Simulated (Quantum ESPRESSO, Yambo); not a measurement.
A series of runs on MgO (Fm-3m).

It takes space group Fm-3m (No. 225, cubic). Conventional cell: a = 4.194 Å, b = 4.194 Å, c = 4.194 Å, α = 90.00°, β = 90.00°, γ = 90.00°. Mg has 6 O at 2.10 Å nearest. O has 6 Mg at 2.10 Å nearest. Farther neighbours and most contacts between anions are not listed.

```
Mg O
1.0
     0.00000    2.09700    2.09700
     2.09700    0.00000    2.09700
     2.09700    2.09700    0.00000
Mg O
1 1
Direct
  0.00000 0.00000 0.00000
  0.50000 0.50000 0.50000
```

The cell and positions are those that the Materials Project relaxed with its own functionals (PBE, PBE+U or r2SCAN), kept fixed.

G0W0 on PBE (4×4×4 mesh, Godby-Needs plasmon pole) with the screening cutoff raised and the other setting held. Program: Yambo 5.3.0.

| run | 1000 × cutoff^(−3/2) (eV^(−3/2)) | G0W0 gap (eV) |
| --- | --- | --- |
| 63 bands, screening to 442.2 eV | 0.1075 | 7.129 |
| 63 bands, screening to 285.7 eV | 0.2071 | 7.124 |
| 63 bands, screening to 142.9 eV | 0.5854 | 7.043 |
| 63 bands, screening to 88.4 eV | 1.203 | 6.964 |

Fit the values against 1000 × cutoff^(−3/2) by a straight line and predict the withheld run, 63 bands, screening to 353.7 eV (1000 × cutoff^(−3/2) = 0.1503). How good is the prediction?

Least squares: the means are x = 0.5258 and y = 7.065 eV; Σ(x − x̄)(y − ȳ) = -0.115 and Σ(x − x̄)² = 0.7389, so the slope is -0.1556.

G0W0: 7.147 −0.1556 x eV, with an r.m.s. residual of 0.008 eV. It predicts 7.123 eV; the run gave 7.127 eV, a miss of +0.004 eV, 2 % of the range of the series. The prediction is good.

With all rows in place the slope between neighbours lies between -0.2144 and -0.03749, so the series is no line and its intercept is not to be trusted; the two rows nearest to it give 7.133 eV.

Bands and cutoff are coupled, so one setting never gives the basis limit.

Limits: not at the basis limit; coarse k mesh.

Measured cost of this study's runs, whether or not they are used above (PBE, MgO, 2 atoms, cutoff 76 Ry), all on 4 MPI ranks of Arm Neoverse V1, shared host:

| program | run | k-mesh | bands | wall time |
| --- | --- | --- | --- | --- |
| Quantum ESPRESSO's pw.x | SCF | 8×8×8 | – | 2.2 s |
| Quantum ESPRESSO's pw.x | states at fixed density | 4×4×4 | 225 | 7.9 s |

Each time is that of one step. Some steps read the files of earlier runs, which need not all be listed here.

[Paths, hosts, dates, memory and timing lines, banners, echoed tables and standing remarks are left out of the program output.]

[Logs are printed without paths, hosts, clocks, repeated set-up lines and the standing remarks that a program may print on its own settings, such as how far it seeks lower states.]

[Runs of the session that timed out or met a known fault of the program may be left out.]

[Hosts, paths, dates, database ids (printed as entryN), source tags and the programs' standing remarks are cut or masked in the printed files.]

[This study's Quantum ESPRESSO runs used version 7.5.]
